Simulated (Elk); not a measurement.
# Na2S (Fm-3m): optical spectra by all-electron TDDFT kernels and BSE, part 2 of 2

Aim: the absorption spectrum of Na2S (Fm-3m) from independent particles, RPA, two TDDFT kernels and the Bethe-Salpeter equation.

Elk 11.2.3 (patched build); PBE with a scissors shift, linear response and BSE, all-electron APW+lo. Known limits of the many-body steps: not at the basis limit; bindings not settled in the k mesh.

So far. Step 8 (Adiabatic LDA kernel): ε(0) = 2.77, tallest peak 4.76 at 7.31 eV. Step 10 (BSE): ε(0) = 3.33, tallest peak 8.04 at 4.91 eV; lowest state 3.992 eV.

The database entry behind the starting cell differs from later determinations by our own check (about 0.15 % long), so it need not match the best structure at ambient conditions.

## 11. BSE, triplet (no exchange term)

Level of this step: Bethe-Salpeter equation on PBE with a scissors shift, all-electron APW+lo (Elk).

File elk.in:

```
tasks
  185
  186
  187

xctype
  20

rgkmax
  8.5

gmaxvr
  18.0

lmaxapw
  10

lmaxo
  8

nxlo
  2

lorbcnd
  .true.

autolinengy
  .true.

tshift
  .false.

ngridk
  4 4 4

vkloff
  0.05 0.15 0.25

nempty
  10

swidth
  0.00551

scissor
  0.08449

gmaxrf
  2.5

wplot
  275 100 0
  0.0 0.5063

optcomp
  1 1
  2 2
  3 3

nvbse
  4

ncbse
  4

hxbse
  .false.

sppath
  './'

avec
  -0.0000000000 6.1860184690 6.1860184690
  6.1860184690 -0.0000000000 6.1860184690
  6.1860184690 6.1860184690 -0.0000000000

atoms
  2
  'Na.in'
  2
  0.2500000000 0.2500000000 0.2500000000
  0.7500000000 0.7500000000 0.7500000000
  'S.in'
  1
  0.0000000000 0.0000000000 0.0000000000
```

On the command line:

```bash
$ OMP_NUM_THREADS=4 elk > log
```

Numbers of over 12 decimals in the logs are rounded to 6 here.

The program printed:

```text
┌─────────────────────────────────┐
│ Elk code version 11.2.3 started │
└─────────────────────────────────┘

Info(readinput): the functional depends on the density's gradient
 muffin-tin radial points multiplied by    2.00000
 (not where nrmtscf is given)

┌────────────────────┐
│ Current task : 185 │
└────────────────────┘

Info(writehmlbse): setting up BSE Hamiltonian matrix
Info(hmldbse): 1 of 64 k-points
Info(hmldbse): 2 of 64 k-points
[... further progress lines ...]

Info(writehmlbse): BSE Hamiltonian matrix written to HMLBSE.OUT

┌────────────────────┐
│ Current task : 186 │
└────────────────────┘
Info(writeevbse): diagonalising the BSE Hamiltonian matrix

Info(writeevbse):
 BSE eigenvectors and eigenvalues written to EVBSE.OUT
 BSE eigenvalues written to EIGVAL_BSE.OUT

┌────────────────────┐
│ Current task : 187 │
└────────────────────┘

Info(dielectric_bse):
 dielectric tensor written to EPSILON_BSE_ij.OUT
 for components
  i = 1, j = 1
  i = 2, j = 2
  i = 3, j = 3

┌──────────────────┐
│ Elk code stopped │
└──────────────────┘
```

Elapsed: 96 s, on 4 threads of Arm Neoverse V1, shared host; peak memory 0.23 GiB; 6.4 min of CPU time.

The lowest triplet lies at 3.940 eV; without spin-orbit coupling triplets are dark, so no spectrum is read.

## 12. BSE, no direct term

Edit elk.in of step 11 so:

```diff
@@ -65,3 +65,3 @@
 
-hxbse
+hdbse
   .false.
```

On the command line:

```bash
$ OMP_NUM_THREADS=4 elk > log
```

The program printed:

```text
┌─────────────────────────────────┐
│ Elk code version 11.2.3 started │
└─────────────────────────────────┘

Info(readinput): the functional depends on the density's gradient
 muffin-tin radial points multiplied by    2.00000
 (not where nrmtscf is given)

┌────────────────────┐
│ Current task : 185 │
└────────────────────┘

Info(writehmlbse): setting up BSE Hamiltonian matrix
Info(hmlxbse): 1 of 64 k-points
Info(hmlxbse): 3 of 64 k-points
[... further progress lines ...]

Info(writehmlbse): BSE Hamiltonian matrix written to HMLBSE.OUT

┌────────────────────┐
│ Current task : 186 │
└────────────────────┘
Info(writeevbse): diagonalising the BSE Hamiltonian matrix

Info(writeevbse):
 BSE eigenvectors and eigenvalues written to EVBSE.OUT
 BSE eigenvalues written to EIGVAL_BSE.OUT

┌────────────────────┐
│ Current task : 187 │
└────────────────────┘

Info(dielectric_bse):
 dielectric tensor written to EPSILON_BSE_ij.OUT
 for components
  i = 1, j = 1
  i = 2, j = 2
  i = 3, j = 3

┌──────────────────┐
│ Elk code stopped │
└──────────────────┘
```

It took 28 s on 4 threads; peak memory 0.24 GiB.

ε(0) = 2.64, tallest peak 6.80 at 11.72 eV; lowest state 4.898 eV.

## 13. BSE, fewer transitions

Edit elk.in of step 12 so:

```diff
@@ -60,9 +60,6 @@
 nvbse
-  4
+  3
 
 ncbse
-  4
-
-hdbse
-  .false.
+  3
```

On the command line:

```bash
$ OMP_NUM_THREADS=4 elk > log
```

The program printed:

```text
┌─────────────────────────────────┐
│ Elk code version 11.2.3 started │
└─────────────────────────────────┘

Info(readinput): the functional depends on the density's gradient
 muffin-tin radial points multiplied by    2.00000
 (not where nrmtscf is given)

┌────────────────────┐
│ Current task : 185 │
└────────────────────┘

Info(writehmlbse): setting up BSE Hamiltonian matrix
Info(hmlxbse): 1 of 64 k-points
Info(hmlxbse): 2 of 64 k-points
[... further progress lines ...]

Info(writehmlbse): BSE Hamiltonian matrix written to HMLBSE.OUT

┌────────────────────┐
│ Current task : 186 │
└────────────────────┘
Info(writeevbse): diagonalising the BSE Hamiltonian matrix

Info(writeevbse):
 BSE eigenvectors and eigenvalues written to EVBSE.OUT
 BSE eigenvalues written to EIGVAL_BSE.OUT

┌────────────────────┐
│ Current task : 187 │
└────────────────────┘

Info(dielectric_bse):
 dielectric tensor written to EPSILON_BSE_ij.OUT
 for components
  i = 1, j = 1
  i = 2, j = 2
  i = 3, j = 3

┌──────────────────┐
│ Elk code stopped │
└──────────────────┘
```

Elapsed: 83 s, on 4 threads; peak memory 0.23 GiB.

ε(0) = 3.09, tallest peak 7.67 at 4.91 eV; lowest state 3.993 eV.

## 14. BSE, beyond Tamm-Dancoff

Edit elk.in of step 13 so:

```diff
@@ -60,6 +60,9 @@
 nvbse
-  3
+  4
 
 ncbse
-  3
+  4
+
+bsefull
+  .true.
```

On the command line:

```bash
$ OMP_NUM_THREADS=4 elk > log
```

The program printed:

```text
┌─────────────────────────────────┐
│ Elk code version 11.2.3 started │
└─────────────────────────────────┘

Info(readinput): the functional depends on the density's gradient
 muffin-tin radial points multiplied by    2.00000
 (not where nrmtscf is given)

┌────────────────────┐
│ Current task : 185 │
└────────────────────┘

Info(writehmlbse): setting up BSE Hamiltonian matrix
Info(hmlxbse): 1 of 64 k-points
Info(hmlxbse): 2 of 64 k-points
[... further progress lines ...]

Info(writehmlbse): BSE Hamiltonian matrix written to HMLBSE.OUT

┌────────────────────┐
│ Current task : 186 │
└────────────────────┘
Info(writeevbse): diagonalising the BSE Hamiltonian matrix

Info(writeevbse):
 BSE eigenvectors and eigenvalues written to EVBSE.OUT
 BSE eigenvalues written to EIGVAL_BSE.OUT

┌────────────────────┐
│ Current task : 187 │
└────────────────────┘

Info(dielectric_bse):
 dielectric tensor written to EPSILON_BSE_ij.OUT
 for components
  i = 1, j = 1
  i = 2, j = 2
  i = 3, j = 3

┌──────────────────┐
│ Elk code stopped │
└──────────────────┘
```

The job ended after 4 min (4 threads; peak memory 0.34 GiB; 14 min of CPU time).

ε(0) = 3.34, tallest peak 8.07 at 4.91 eV; lowest state 3.992 eV.

## 15. BSE, a keyword of another program

Edit elk.in of step 14 so:

```diff
@@ -65,4 +65,4 @@
 
-bsefull
-  .true.
+nbandso
+  4
```

On the command line:

```bash
$ OMP_NUM_THREADS=4 elk > log
```

The program printed:

```text
┌─────────────────────────────────┐
│ Elk code version 11.2.3 started │
└─────────────────────────────────┘

Error(readinput): invalid block name : nbandso
```

Wall time 0.01 s (4 threads); peak memory 0.05 GiB.

The run stopped with an error after 0.01 s.

The program's words: Error(readinput): invalid block name : nbandso

The fault put into this input: a keyword that this program doesn't know.

## 16. The spectra together

All on the shifted 4×4×4 mesh, broadened by 0.15 eV. Times are wall times on 4 threads of Arm Neoverse V1, shared host, good to a factor of about two. BSE times leave out the screening step.

```tsv
level	ε(0)	tallest peak (eV)	height	lowest state (eV)	binding (eV)	time
independent particles	3.07	10.02	6.53	-	-	2.8 s
RPA with local fields	2.66	7.31	4.38	-	-	13 s
bootstrap kernel	3.11	7.16	5.80	-	-	13 s
adiabatic LDA kernel	2.77	7.31	4.76	-	-	15 s
BSE	3.33	4.91	8.04	3.992	0.898	2 min
BSE, triplet (no exchange term)	-	-	-	3.940	0.949	96 s
BSE, no direct term	2.64	11.72	6.80	4.898	-0.008	28 s
BSE, fewer transitions	3.09	4.91	7.67	3.993	0.896	83 s
BSE, beyond Tamm-Dancoff	3.34	4.91	8.07	3.992	0.898	4 min
```

## 17. Summary of results

| Property | Result |
| --- | --- |
| PBE gap | 2.48 eV |
| TB09 gap | 4.78 eV (loop not fully converged; the shift rests on it) |
| lowest exciton, BSE | 3.99 eV (not settled in the k mesh) |
| kernel nearest to BSE | bootstrap kernel |

Judged by the weight under ε₂ up to 1 eV above the direct gap, bootstrap kernel comes nearest to BSE (38 % of it); the others hold 17 % (adiabatic LDA kernel), 17 % (independent particles) and 15 % (RPA with local fields). BSE puts the lowest exciton at 3.99 eV, 0.90 eV under the least direct gap on this mesh; one mesh cell's Coulomb term is 0.93 eV, so the binding is not shown settled. Local fields lower ε(0) from 3.07 to 2.66. BSE gives 3.33 from its narrow window of bands, against 2.64 without the direct term. No kernel puts its tallest peak under the direct gap; smaller peaks under it are not judged by this test. The variant «triplet (no exchange term)» moves the lowest state by −0.052 eV. The variant «no direct term» moves the lowest state by +0.906 eV. The variant «fewer transitions» moves the lowest state by +0.001 eV. The variant «beyond Tamm-Dancoff» moves the lowest state by under 1 meV. The mesh is coarse, so peak shapes are jagged and only trends between levels carry over. The shifted mesh breaks the symmetry, so axes that should agree can differ.

[Paths, hosts, dates, memory and timing lines, banners, echoed tables and standing remarks are left out of the program output.]

[Logs are printed without paths, hosts, clocks, repeated set-up lines and the standing remarks that a program may print on its own settings, such as how far it seeks lower states.]

[Runs of the session that timed out or met a known fault of the program may be left out.]

[Hosts, paths, dates, database ids (printed as entryN), source tags and the programs' standing remarks are cut or masked in the printed files.]
